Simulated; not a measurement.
# Calculated records

```
! title: LaGe2Pt2 (P4/nmm): lattice stability ahead of a resistivity run
! method: DFT PBEsol, scalar-relativistic, plane waves, PAW; PAW set soft_1
! program: unnamed code
! settings of one run: cutoff 420 eV, 6×6×2 k-mesh, Methfessel-Paxton occupations, smearing width 0.2 eV, 2×2×1 q-mesh, PAW set soft 1
! cost: 5 runs, 11 min in all on 8 threads of Intel Xeon Platinum 8223CL at 3.00GHz (Skylake/Cascade Lake), shared host (the runs of this entry)
! notes: The program’s warnings: vibrations at or below zero. The q mesh has one point along an axis, so branches along it are rough. No spin–orbit coupling, which matters for Pt.
! phonon run of the rows without a label of their own: PBEsol, q 2×2×1, k 6×6×2
! softest mode on the q mesh: -41.7 cm⁻¹ at q = (0, 0.5, 0)
! highest frequency, solved or plainly interpolated: 245 cm⁻¹
CELL_PARAMETERS angstrom
4.38145 0.00000 0.00000
0.00000 4.38145 0.00000
0.00000 0.00000 9.92964
ATOMIC_POSITIONS crystal
La 0.00000 0.50000 0.25278
La 0.50000 0.00000 0.74722
Ge 0.50000 0.50000 0.50000
Ge 0.00000 0.00000 0.50000
Ge 0.00000 0.50000 0.87131
Ge 0.50000 0.00000 0.12869
Pt 0.50000 0.50000 0.00000
Pt 0.00000 0.00000 0.00000
Pt 0.00000 0.50000 0.62340
Pt 0.50000 0.00000 0.37660
```

[Logs are printed without paths, hosts, clocks, repeated set-up lines and the standing remarks that a program may print on its own settings, such as how far it seeks lower states.]

[Hosts, paths, dates, database ids (printed as entryN), source tags and the programs' standing remarks are cut or masked in the printed files.]
